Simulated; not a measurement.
Planning a run of the program on Ge3N4 (Fd-3m). The input:

```yaml
crystal:
  lattice:
    - [0.0, 4.15455, 4.15455]
    - [4.15455, 0.0, 4.15455]
    - [4.15455, 4.15455, 0.0]
  atoms:
    - { symbol: Ge, position: [0.625, 0.625, 0.625] }
    - { symbol: Ge, position: [0.125, 0.625, 0.625] }
    - { symbol: Ge, position: [0.625, 0.625, 0.125] }
    - { symbol: Ge, position: [0.625, 0.125, 0.625] }
    - { symbol: Ge, position: [0.0, 0.0, 0.0] }
    - { symbol: Ge, position: [0.25, 0.25, 0.25] }
    - { symbol: "N", position: [0.3832, 0.3832, 0.3832] }
    - { symbol: "N", position: [0.3996, 0.8668, 0.8668] }
    - { symbol: "N", position: [0.3832, 0.3832, 0.8504] }
    - { symbol: "N", position: [0.8668, 0.3996, 0.8668] }
    - { symbol: "N", position: [0.8504, 0.3832, 0.3832] }
    - { symbol: "N", position: [0.8668, 0.8668, 0.8668] }
    - { symbol: "N", position: [0.3832, 0.8504, 0.3832] }
    - { symbol: "N", position: [0.8668, 0.8668, 0.3996] }
kpoints:
  mp_grid: { grid: [4, 4, 4] }
hamiltonian:
  xc: { exchange: pbe, correlation: pbe, exx: { coeff: 0.2 } }
  pseudopotentials: { kind: paw, paw: { folder: soft_1 } }
scf:
  occupations: { method: fixed }
gw:
  n_empty_bands: 598
  ecut_chi: 150.0
  qp_bands: [v4, c4]
  qp_kpoints: band_edges
  screening: { model: contour_deformation }
```

```sh
dft run input.yaml --threads 3 --pin off --max-ram 92160MiB --backend cuda --events-out ev --progress --plain --runs-dir out --devices 1 --max-vram 13GiB
```

Question: How long will it take on 1 × NVIDIA H100 80GB HBM3 (shared by 6 runs) with 3 threads of AMD EPYC 7R13 (Zen 3), shared host, and how much memory?

It took 3.2 min; on shared hardware allow 95 s to 6.4 min. Peak host memory was 2.6 GiB. The sizes that set the cost: 2741 plane waves a state, 8 irreducible k points, 660 bands summed, 609 plane waves in the screening and 16 SCF cycles.

The screening grows as filled bands × empty bands × pairs of k points, times the square of the screening basis for the matrix.

[Paths, hosts, dates, memory and timing lines, banners, echoed tables and standing remarks are left out of the program output.]

[Logs are printed without paths, hosts, clocks, repeated set-up lines and the standing remarks that a program may print on its own settings, such as how far it seeks lower states.]

[Runs of the session that timed out or met a known fault of the program may be left out.]

[Cells called generated may have been cut or substituted from an entry of the Crystallography Open Database or the Materials Project.]

[Hosts, paths, dates, database ids (printed as entryN), source tags and the programs' standing remarks are cut or masked in the printed files.]
